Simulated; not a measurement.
Computed results, one entry a study.

### Screened interactions in LiVS2 (P-3m1)

The structure is trigonal, space group P-3m1 (No. 164). The conventional cell has a = 3.380 Å, b = 3.380 Å, c = 6.138 Å, α = 90.00°, β = 90.00°, γ = 120.00°. Nearest to Li lie 6 S at 2.54 Å. Nearest to V lie 6 S at 2.43 Å. S has 3 V at 2.43 Å and 3 Li at 2.54 Å nearest. Farther neighbours and most contacts between anions are not listed.

* method: DFT, LDA, plane waves, PAW (and 1 further level or step)
* program: unnamed code
* settings of one run: cutoff 420 eV, 12×12×4 k-mesh, smearing width 0.08 eV, default PAW, coordination {"V": "octahedral"}, magnetic state non-magnetic by constraint, PAW set soft 2
* cost: 4 runs, 31 min in all on 4 threads of Arm Neoverse V1, shared host (the runs of this entry)
* notes: This run has no spin polarisation, although V can carry a moment. The cell and positions come from the Crystallography Open Database and are kept as given unless a step says otherwise. The bands cross the Fermi level under this constraint, which need not be the crystal’s state: magnetic order, correlation or a lattice distortion may open a gap.
* V t2g: U 2.09 eV, U′ 1.39 eV, J 0.34 eV, bare V 13.9 eV
* V d: U 2.27 eV, U′ 1.61 eV, J 0.31 eV, bare V 13.6 eV
* V t2g + anion p: U 3.44 eV, U′ 2.52 eV, J 0.45 eV, bare V 16.7 eV
* method: constrained RPA on non-magnetic LDA, 6×6×4 mesh, static

For V t2g, screening cuts the on-site interaction from 13.91 eV to 2.09 eV (15 %), while J goes only from 0.47 eV to 0.34 eV: the monopole is screened far more than the multipoles. U − 2J differs from U′ by +0.03 eV, so the Kanamori relation holds well.

[Runs of the session that timed out or met a known fault of the program may be left out.]

[Hosts, paths, dates, database ids (printed as entryN), source tags and the programs' standing remarks are cut or masked in the printed files.]
